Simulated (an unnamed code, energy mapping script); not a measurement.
## FeP: energy mapping under PBE

Wanted: the magnetic order of FeP, its couplings and an estimate of its ordering temperature, by PBE.

Main program and level: unnamed code; PBE; plane waves, collinear spin, no spin–orbit coupling.

In doubt: warnings of the run leave room for a lower electronic state (step 3), so energies may not be the lowest and differences between runs may mislead.

## Step 1: Set-up

The structure is orthorhombic, space group Pnma (No. 62). Conventional cell: a = 5.187 Å, b = 3.093 Å, c = 5.793 Å, α = 90.00°, β = 90.00°, γ = 90.00°. Nearest to Fe lie 6 P at 2.26 to 2.35 Å. Nearest to P lie 6 Fe at 2.26 to 2.35 Å. Farther neighbours are not listed.

A plain semilocal functional is the cheapest rung. It tends to spread open shells too far.

## Step 2: A first run with parallel moments

One run in the crystal's own cell, under PBE with U = 4.05 eV on Fe d, ortho-atomic projectors, shows which elements keep a moment. Transition or f elements with 0.3 μB or more enter the spin model; moments induced on other atoms do not.

Contents of input.yaml:

```yaml
crystal:
  lattice:
    - [5.187, 0.0, 0.0]
    - [0.0, 3.093, 0.0]
    - [0.0, 0.0, 5.793]
  atoms:
    - { symbol: Fe, position: [0.995, 0.75, 0.2], spin: 2.8 }
    - { symbol: Fe, position: [0.005, 0.25, 0.8], spin: 2.8 }
    - { symbol: Fe, position: [0.505, 0.25, 0.7], spin: 2.8 }
    - { symbol: Fe, position: [0.495, 0.75, 0.3], spin: 2.8 }
    - { symbol: P, position: [0.81, 0.75, 0.57] }
    - { symbol: P, position: [0.19, 0.25, 0.43] }
    - { symbol: P, position: [0.69, 0.25, 0.07] }
    - { symbol: P, position: [0.31, 0.75, 0.93] }
magnetization:
  spin_polarized: true
kpoints:
  mp_grid: { grid: [6, 10, 5] }
hamiltonian:
  xc: pbe
  hubbard:
    sites: [{ species: Fe, l: d, u_eff: 4.05 }]
    projectors: ortho-atomic
scf:
  occupations: { method: fermi_dirac, width: 0.1 }
output:
  eigenvalues: true
```

Launch:

```bash
$ dft run input.yaml --threads 4 --pin off --max-ram 14336MiB --backend cpu --events-out ev --progress --plain --runs-dir out
```

Numbers of over 12 decimals in the logs are rounded to 6 here.

Log:

```text
Engine: dft, aarch64-unknown-linux-gnu
Pseudopotentials: kind: paw
Pseudopotential: Fe, paw, valence charge 16, recommended cutoff 420 eV (normal), Fe.paw
Pseudopotential: P, paw, valence charge 5, recommended cutoff 420 eV (normal), P.paw
Functional definition: PBE
  parameter kappa = 0.804
  parameter beta = 0.066725
  exchange = pbe_x(kappa = kappa, mu = beta*pi^2/3)
  correlation = pbe_c(beta = beta)
Crystal: 8 atoms, lattice volume = 92.939 Å³
Basis set: ecut = 420 eV, 1817 PW (Γ)
Bands: 58, of which v1, the nominal top of the filled ones, is band 42 counted from 1 (41 counted from 0)
Symmetry: 8 space group operations
Space group: Pnma (ITA 62), of the structure as read, at distance tolerance 4.5e-5 Å
Magnetic group: BNS 62.441 (UNI 539), of the structure as read, at distance tolerance 4.5e-5 Å
k-points: 72 of 300
Non-local potential: Fe, projectors of the file, l = 0: 3, l = 1: 2, l = 2: 3, l = 3: 1
Non-local potential: P, projectors of the file, l = 0: 2, l = 1: 2, l = 2: 2
PAW form: soft (Blöchl's): semilocal exchange-correlation on the pseudo side does not see the compensation charge
PAW one-centre angular grid: Fe, 590 points (default); XC on 64 Gauss nodes
PAW one-centre angular grid: P, 110 points (default); XC on 64 Gauss nodes
Initial density: superposition of atomic densities (chi_scale 0.1, normalization cell)
Starting moments: Σ|m| = 11.2 μB on 4 of 8 sites
Initial wavefunctions: pseudopotential atomic-orbital guess
Functional: x = pbe(κ = 0.804, μ = 0.219515), c = pbe(β = 0.066725)
iter 1 solved again at ethr=2.68e-3 eV; its pass at ethr=3.10e-3 eV (dr2=2.25e0 eV) is discarded
SCF iter   1: F=—  HF=-20933.095498 eV  |F-HF|=—  |Δ(HF+E_count)|=         —  Δρ=3.38e-2 (↑2.66e-2 ↓3.38e-2)  dr2=2.23e0  dr2_m=3.86e-1  M=8.491 μB ∫|m|=10.065 μB  β_m=0.30  ethr=2.68e-3  ⟨swp⟩=1.4  Hψ=42408  notcnv=0
preconditioner: auto → Kerker (q_TF=auto, 2.683 Å⁻¹)  [metal: Δε(μ)=0.013 eV  Ē_g=9.169 eV  σ=0.100 eV  W_gap=0.03  n_scr=38 (ndim 8)  ℏωp=27.8 eV  f_vac=0.000  D(μ)=6.01/eV (n_scr^D=68)]
spin=Collinear: Kerker preconditioning applied to the charge; magnetization (m = ρ↑ − ρ↓) channel mixes plain (no charge-response kernel on spin).
SCF iter   2: F=—  HF=-20933.726736 eV  |F-HF|=—  |Δ(HF+E_count)|=   6.31e-1  Δρ=2.59e-2 (↑2.59e-2 ↓2.43e-2)  dr2=1.04e0  dr2_m=2.81e-1  M=8.264 μB ∫|m|=10.034 μB  β_m=0.30  ethr=2.66e-3  ⟨swp⟩=2.0  Hψ=10227  notcnv=0
SCF iter   3: F=—  HF=-20933.953743 eV  |F-HF|=—  |Δ(HF+E_count)|=   2.27e-1  Δρ=1.98e-2 (↑1.98e-2 ↓1.61e-2)  dr2=2.94e-1  dr2_m=1.91e-1  M=8.104 μB ∫|m|=10.005 μB  β_m=0.30  ethr=1.24e-3  ⟨swp⟩=2.1  Hψ=10572  notcnv=0  defer=161
[...]
an SCF from an earlier converged SCF that another search, or another magnetic order, replaced, along what its orbitals showed of its open shells (or to have them read), with 4 of the crystal's symmetry operations given up, reached no lower state that the run goes on to. This is no proof of a minimum
Symmetry: 2 space group operations
k-points: 96 of 300 (time reversal used)
[...]
spin=Collinear: Kerker preconditioning applied to the charge; magnetization (m = ρ↑ − ρ↓) channel mixes plain (no charge-response kernel on spin).
[...]
an SCF along what the orbitals of the run's state read of its open shells (or to have them read: on a GPU, or by another smearing), with 6 of the crystal's symmetry operations given up (96 k-points in place of 72), reached no lower state that the run goes on to. This is no proof of a minimum
SCF converged after 2 iterations
Stability not told: the lowest value that the SCF's own minimisation read on its close, 1.3e-1 (residual 9.3e-3), is positive but too near zero to vouch for directions that it does not look along: no lower mode is shown, and none is ruled out
Magnetization: 6.5844 μB (45.2922 up, 38.7078 down)
Absolute magnetization: 8.2175 μB (∫|ρ↑−ρ↓|, with the PAW one-centre terms)
Spin contamination: 0.4702 ħ² per cell (⟨S²⟩ above its minimum at these occupations)
Per-site moments (μB) at R_I (Å): [(1.685382, 0.933024), (1.685382, 0.933024), (1.880430, 0.933024), (1.880430, 0.933024), (-0.123476, 0.933024), (-0.123476, 0.933024), (-0.108728, 0.933024), (-0.108728, 0.933024)]
Free energy (F): -20935.538634 eV
Harris-Foulkes:  -20935.538634 eV  (|F-HF|=7.04e-9)
Internal energy: -20935.452576 eV  (E = F + TS)
E sigma→0 (E₀):  -20935.495605 eV
Entropy (-TS):   -0.086059 eV (-10.757 meV/atom)
Fermi energy:    16.602193 eV
--- Per-component energies (eV) ---
  E_band       = -836.999760
  E_kinetic    = 1720.640088
  E_local      = -10596.428705  (includes V_loc(G=0)·N_el)
  E_nonlocal   = 1012.790812
  E_hartree    = 4580.350692
  E_xc         = -729.560455
  E_vxc        = -866.755355  (∫ρ·V_xc dr)
  E_hubbard    = 10.895808  (on-site DFT+U / exact-exchange correction)
  E_vhub       = -35.883883  (the Hubbard potential's part of the band-sum identity)
  E_paw        = -7747.416319  (= ΣΔE_a)
  E_vpaw       = -1232.068527  (= ΣTr[D̂ρ^β])
  E_aug_tail   = 0.003525  (compensation charges beyond the density's cutoff)
  E_ewald      = -9186.728022
  E_smearing   = -0.086059  (= −TS)
  E_closure    = -0.000000  (closes the sum)
  Σ components = -20935.538634   (vs F -20935.538634, Δ=0.00e0)
--- Band table (eV; the first three rows and the last of 192) ---
  k-point 0 ↑: bands = [... 38 lower, 13.7794, 13.9665, 14.2592, 14.3704, 14.6289, 15.1259, 16.4372, 16.7535, ... 12 higher]
  k-point 1 ↑: bands = [... 38 lower, 13.5496, 13.9806, 14.1775, 14.2449, 14.6898, 15.6459, 16.3116, 16.9513, ... 12 higher]
  k-point 2 ↑: bands = [... 38 lower, 13.5034, 13.7828, 14.0666, 14.1881, 14.9436, 15.6329, 16.5959, 17.5808, ... 12 higher]
  k-point 95 ↓: bands = [... 38 lower, 17.5236, 17.5236, 18.2629, 18.2629, 18.7519, 18.7519, 19.0589, 19.0589, ... 12 higher]
Occupation matrices written to <dir>
```

Elapsed: 6.8 min, on 4 threads of Arm Neoverse V2, shared host; peak memory 3.5 GiB.

The column dr2 measures how far the density is from self-consistency, as an energy; F and HF (Harris–Foulkes) agree once it is small.

Spin moment in the sphere by atom:

```
atom  spin moment in the sphere (μB)
 Fe1                            1.69
 Fe2                            1.69
 Fe3                            1.88
 Fe4                            1.88
  P5                           -0.12
  P6                           -0.12
  P7                           -0.11
  P8                           -0.11
```

The run ends ferromagnetic; Fe carries the moments.

## Step 3: Parallel start in cell A (8 atoms)

Each cell gets its own parallel run on the same mesh, so that most of the mesh error cancels in the differences.

This run holds the same structure in another cell (a 5.187 → 3.093 Å, b 3.093 → 5.187 Å).

Contents of input.yaml:

```yaml
crystal:
  lattice:
    - [0.0, -3.093, 0.0]
    - [-5.187, 0.0, 0.0]
    - [0.0, 0.0, -5.793]
  atoms:
    - { symbol: Fe, position: [0.25, 0.005, 0.8], spin: 2.8 }
    - { symbol: Fe, position: [0.75, 0.995, 0.2], spin: 2.8 }
    - { symbol: Fe, position: [0.75, 0.495, 0.3], spin: 2.8 }
    - { symbol: Fe, position: [0.25, 0.505, 0.7], spin: 2.8 }
    - { symbol: P, position: [0.25, 0.19, 0.43] }
    - { symbol: P, position: [0.75, 0.81, 0.57] }
    - { symbol: P, position: [0.75, 0.31, 0.93] }
    - { symbol: P, position: [0.25, 0.69, 0.07] }
magnetization:
  spin_polarized: true
kpoints:
  mp_grid: { grid: [10, 6, 5] }
hamiltonian:
  xc: pbe
scf:
  occupations: { method: fermi_dirac, width: 0.1 }
output:
  eigenvalues: true
  write_density: true
  write_potential: true
  elf: true
  volumetric_format: npy
```

Log:

```text
[...]
Crystal: 8 atoms, lattice volume = 92.939 Å³
Basis set: ecut = 420 eV, 1817 PW (Γ)
Bands: 58, of which v1, the nominal top of the filled ones, is band 42 counted from 1 (41 counted from 0)
Symmetry: 8 space group operations
[...]
k-points: 72 of 300
[...]
Starting moments: Σ|m| = 11.2 μB on 4 of 8 sites
[...]
SCF iter   1: F=—  HF=-20948.370937 eV  |F-HF|=—  |Δ(HF+E_count)|=         —  Δρ=1.84e-1 (↑1.84e-1 ↓1.04e-1)  dr2=5.49e0  dr2_m=1.70e1  M=3.042 μB ∫|m|=4.062 μB  β_m=0.30  ethr=3.10e-3  ⟨swp⟩=6.6  Hψ=32728  notcnv=0  defer=59
[...]
SCF iter  12: F=-20949.630058 eV  HF=-20949.630058 eV  |F-HF|=2.07e-9  |Δ(HF+E_count)|=   1.90e-9  Δρ=9.33e-7 (↑6.45e-7 ↓9.33e-7)  dr2=2.15e-9  dr2_m=2.34e-11  M=1.677 μB ∫|m|=2.027 μB  ethr=1.82e-11  ⟨swp⟩=7.1  Hψ=30004  notcnv=0
SCF 1 converged in 12 iterations: F = -20949.630058 eV  dr2 = 2.15e-9
[...]
WARN: an SCF from antiferromagnetic starting moments (2.80, -2.80, -2.80, 2.80, 0.00, 0.00, 0.00, 0.00 Bohr magnetons, atom by atom) was not made, by what the run has read of turns of its moments that order reads lower: the deck asks for what bars it, or types moments that do (magnetization.spin_polarized, in the input reference, names some of the keys), or the run goes by scf.lower_state_search: light, the default, which as a rule tries one only behind a close that has lost an order of both signs, or on which an open d or half-filled 4f shell of a PAW file has lost a moment that was set nearer to Hund's than to what is left; [rest of the remark cut]
SCF converged after 12 iterations
Magnetization: 1.6771 μB (42.8386 up, 41.1614 down)
Absolute magnetization: 2.0271 μB (∫|ρ↑−ρ↓|, with the PAW one-centre terms)
[...]
Per-site moments (μB) at R_I (Å): [(0.444659, 0.933024), (0.444659, 0.933024), (0.444659, 0.933024), (0.444659, 0.933024), (-0.020598, 0.933024), (-0.020598, 0.933024), (-0.020598, 0.933024), (-0.020598, 0.933024)]
Free energy (F): -20949.630058 eV
[...]
Internal energy: -20949.486853 eV  (E = F + TS)
E sigma→0 (E₀):  -20949.558455 eV
Entropy (-TS):   -0.143205 eV (-17.901 meV/atom)
Fermi energy:    16.279525 eV
[...]
--- Band table (eV; the first three rows and the last of 144) ---
  k-point 0 ↑: bands = [... 38 lower, 15.2523, 15.4588, 15.4820, 15.8221, 15.8607, 16.4967, 17.6363, 17.7377, ... 12 higher]
  k-point 1 ↑: bands = [... 38 lower, 15.0483, 15.4584, 15.6917, 15.7113, 16.2863, 16.5852, 17.5361, 17.8549, ... 12 higher]
  k-point 2 ↑: bands = [... 38 lower, 15.0502, 15.3602, 15.5527, 15.6545, 16.8289, 17.1761, 17.1826, 18.0596, ... 12 higher]
  k-point 71 ↓: bands = [... 38 lower, 15.7023, 15.7023, 16.5927, 16.5927, 16.5927, 16.5927, 18.3211, 18.3211, ... 12 higher]
```

The job ended after 22 s (4 threads; peak memory 0.82 GiB).

Spin moment in the sphere by atom:

```
atom  spin moment in the sphere (μB)
 Fe1                           0.445
 Fe2                           0.445
 Fe3                           0.445
 Fe4                           0.445
  P5                          -0.021
  P6                          -0.021
  P7                          -0.021
  P8                          -0.021
```

The run ends ferromagnetic.

Spin density in the bc plane at fractional x = 0.250, with atoms of Fe and P within 0.2 Å of it.

Ten even steps from '0' (-0.12 × 1e-1 e/Å³) to '9' (8.76 × 1e-1 e/Å³), each cell a mean:
```
00000000000000
32000000000001
93000011000014
51000156100014
10000049300001
00000013200000
00000000000000
00000000000000
00000000000000
00000000000000
00000000000000
00000000000000
00000000000000
00000000000000
00000000000000
```
Columns run along b (5.2 Å), rows up along c (5.8 Å). Atoms in or near the plane, at fractional coordinates: Fe at (0.00, 0.80), Fe at (0.50, 0.70), P at (0.19, 0.43), P at (0.69, 0.07).

ELF in the bc plane at fractional x = 0.250, with atoms of Fe and P within 0.2 Å of it. It is the smooth field of the valence electrons, not physical close to the nuclei.

Ten even steps from '_' (0.02) to '@' (0.84), each cell a mean:
```
::::::::::::--**@@@@@@%%==..
**==::::--::::--++####==::++
@@**::::::::----::::--::--%%
%%++..::::::##%%++..::::::##
--::::==::--%%@@**::::::::--
--++####++::==**==::::--::::
**%%%%%%%%==::::::::::::::--
**++..::##%%==::::....____::
##--____++%%++::....______--
####----####==::::....__..--
**%%%%****==----==++--::::--
--==++--::::--**%%%%****==--
::::..____..--##%%----####==
::....______--##--____++%%++
::::....____::**++..::##%%==
```
Columns run along b (5.2 Å), rows up along c (5.8 Å). Atoms in or near the plane, at fractional coordinates: Fe at (0.00, 0.80), Fe at (0.50, 0.70), P at (0.19, 0.43), P at (0.69, 0.07).

## Step 4: Compensated +−+− start in cell A (8 atoms)

This order reverses 2 of the 2 neighbours at 2.66 Å, 2 of the 2 neighbours at 2.79 Å and 0 of the 4 neighbours at 4.15 Å, counted for an average magnetic atom.

input.yaml, the sections that differ from step 3:

```yaml
crystal:
  lattice:
    - [0.0, -3.093, 0.0]
    - [-5.187, 0.0, 0.0]
    - [0.0, 0.0, -5.793]
  atoms:
    - { symbol: Fe, position: [0.25, 0.005, 0.8], spin: 2.8 }
    - { symbol: Fe, position: [0.75, 0.995, 0.2], spin: -2.8 }
    - { symbol: Fe, position: [0.75, 0.495, 0.3], spin: 2.8 }
    - { symbol: Fe, position: [0.25, 0.505, 0.7], spin: -2.8 }
    - { symbol: P, position: [0.25, 0.19, 0.43] }
    - { symbol: P, position: [0.75, 0.81, 0.57] }
    - { symbol: P, position: [0.75, 0.31, 0.93] }
    - { symbol: P, position: [0.25, 0.69, 0.07] }
# magnetization, kpoints, hamiltonian, scf, output: as in step 3
```

Log:

```text
[...]
Crystal: 8 atoms, lattice volume = 92.939 Å³
Basis set: ecut = 420 eV, 1817 PW (Γ)
Bands: 58, of which v1, the nominal top of the filled ones, is band 42 counted from 1 (41 counted from 0)
Symmetry: 4 space group operations
[...]
k-points: 72 of 300 (time reversal used)
[...]
Starting moments: Σ|m| = 11.2 μB on 4 of 8 sites
Starting magnetic order: antiferromagnet; an inversion exchanges its spin sublattices: spin-degenerate at every k-point
[...]
SCF iter   1: F=—  HF=-20947.715061 eV  |F-HF|=—  |Δ(HF+E_count)|=         —  Δρ=1.21e-1 (↑1.21e-1 ↓1.21e-1)  dr2=5.34e0  dr2_m=1.04e1  M=0.000 μB ∫|m|=5.342 μB  β_m=0.30  ethr=3.10e-3  ⟨swp⟩=5.6  Hψ=31972  notcnv=0  defer=269
[...]
SCF iter  14: F=-20949.685089 eV  HF=-20949.685089 eV  |F-HF|=2.92e-8  |Δ(HF+E_count)|=  2.47e-10  Δρ=2.93e-6 (↑2.93e-6 ↓2.77e-6)  dr2=3.11e-8  dr2_m=5.94e-11  M=-0.000 μB ∫|m|=3.085 μB  ethr=1.81e-11  ⟨swp⟩=7.4  Hψ=30162  notcnv=0
SCF 1 converged in 14 iterations: F = -20949.685089 eV  dr2 = 3.11e-8
[...]
SCF converged after 14 iterations
Magnetization: -0.0000 μB (42.0000 up, 42.0000 down)
Absolute magnetization: 3.0848 μB (∫|ρ↑−ρ↓|, with the PAW one-centre terms)
[...]
Per-site moments (μB) at R_I (Å): [(0.691822, 0.933024), (-0.691827, 0.933024), (0.691822, 0.933024), (-0.691827, 0.933024), (-1.071664627906146e-5, 0.933024), (1.136091191245638e-5, 0.933024), (-1.0716646278908482e-5, 0.933024), (1.1360911912424933e-5, 0.933024)]
Free energy (F): -20949.685089 eV
[...]
Internal energy: -20949.587218 eV  (E = F + TS)
E sigma→0 (E₀):  -20949.636153 eV
Entropy (-TS):   -0.097871 eV (-12.234 meV/atom)
Fermi energy:    16.257744 eV
[...]
--- Band table (eV; the first three rows and the last of 144) ---
  k-point 0 ↑: bands = [... 38 lower, 15.2792, 15.6176, 15.6221, 16.0038, 16.0514, 16.7606, 17.8711, 17.9292, ... 12 higher]
  k-point 1 ↑: bands = [... 38 lower, 15.1747, 15.6160, 15.8353, 15.9096, 16.4153, 16.8535, 17.7681, 18.0216, ... 12 higher]
  k-point 2 ↑: bands = [... 38 lower, 15.3583, 15.6357, 15.6981, 15.7921, 17.0983, 17.2831, 17.4301, 18.1423, ... 12 higher]
  k-point 71 ↓: bands = [... 38 lower, 15.6059, 15.6059, 15.6771, 15.6771, 16.7126, 16.7126, 18.1668, 18.1668, ... 12 higher]
```

It took 40 s on 4 threads; peak memory 0.81 GiB.

Spin moment in the sphere by atom:

```
atom  spin moment in the sphere (μB)
 Fe1                           0.692
 Fe2                          -0.692
 Fe3                           0.692
 Fe4                          -0.692
  P5                           0.000
  P6                           0.000
  P7                           0.000
  P8                           0.000
```

The run ends antiferromagnetic, 19.42 meV a magnetic atom below the parallel order of its cell (energies taken at zero occupation width, not the printed F).

Spin density in the bc plane at fractional x = 0.250, with atoms of Fe and P within 0.2 Å of it.

Ten even steps from '0' (-1.3 e/Å³) to '9' (1.4 e/Å³), each cell a mean:
```
55444444444445
65544444444455
96544444444457
75544421344456
55444420244455
44444443444444
44444444444444
44444444444444
44444444444444
44444444444444
44444444444444
44444444444444
44444444444444
44444444444444
44444444444444
```
Columns run along b (5.2 Å), rows up along c (5.8 Å). Atoms in or near the plane, at fractional coordinates: Fe at (0.00, 0.80), Fe at (0.50, 0.70), P at (0.19, 0.43), P at (0.69, 0.07).

ELF in the bc plane at fractional x = 0.250, with atoms of Fe and P within 0.2 Å of it. It is the smooth field of the valence electrons, not physical close to the nuclei.

Values, 15 rows by 14 columns, each cell a mean:
```
0.19 0.19 0.20 0.24 0.22 0.20 0.28 0.56 0.78 0.78 0.78 0.73 0.41 0.18
0.56 0.41 0.20 0.25 0.29 0.23 0.21 0.28 0.45 0.64 0.67 0.43 0.24 0.44
0.84 0.58 0.20 0.22 0.26 0.19 0.31 0.34 0.24 0.23 0.35 0.21 0.29 0.70
0.72 0.48 0.18 0.23 0.20 0.27 0.62 0.73 0.49 0.18 0.23 0.20 0.26 0.61
0.33 0.24 0.24 0.36 0.22 0.29 0.69 0.83 0.57 0.20 0.22 0.26 0.19 0.31
0.30 0.47 0.64 0.67 0.44 0.25 0.43 0.55 0.40 0.20 0.25 0.29 0.23 0.21
0.55 0.76 0.74 0.74 0.72 0.42 0.20 0.20 0.20 0.20 0.23 0.21 0.19 0.28
0.58 0.50 0.18 0.22 0.64 0.68 0.37 0.20 0.19 0.18 0.14 0.10 0.11 0.26
0.60 0.35 0.03 0.04 0.49 0.71 0.47 0.26 0.18 0.12 0.07 0.05 0.08 0.28
0.66 0.67 0.34 0.29 0.60 0.61 0.38 0.25 0.21 0.17 0.11 0.08 0.11 0.32
0.55 0.71 0.68 0.59 0.55 0.41 0.29 0.33 0.43 0.44 0.35 0.26 0.21 0.29
0.33 0.43 0.44 0.35 0.25 0.21 0.29 0.55 0.71 0.68 0.59 0.55 0.41 0.29
0.24 0.21 0.16 0.10 0.07 0.11 0.32 0.67 0.68 0.34 0.29 0.61 0.62 0.38
0.26 0.18 0.12 0.07 0.05 0.08 0.28 0.60 0.33 0.02 0.04 0.48 0.71 0.47
0.20 0.19 0.18 0.14 0.10 0.10 0.26 0.58 0.50 0.15 0.20 0.64 0.69 0.37
```
Columns run along b (5.2 Å), rows up along c (5.8 Å). Atoms in or near the plane, at fractional coordinates: Fe at (0.00, 0.80), Fe at (0.50, 0.70), P at (0.19, 0.43), P at (0.69, 0.07).

(Part 1 of 2 ends here.)

[Logs and program files are shortened in this print: banners, set-up blocks, solver, clock and traceback lines can be left out without a mark of their own.]

[Logs are printed without paths, hosts, clocks, repeated set-up lines and the standing remarks that a program may print on its own settings, such as how far it seeks lower states.]

[Hosts, paths, dates, database ids (printed as entryN), source tags and the programs' standing remarks are cut or masked in the printed files.]

[Where a cell is said to come from a database of computed structures, the database is the Materials Project.]
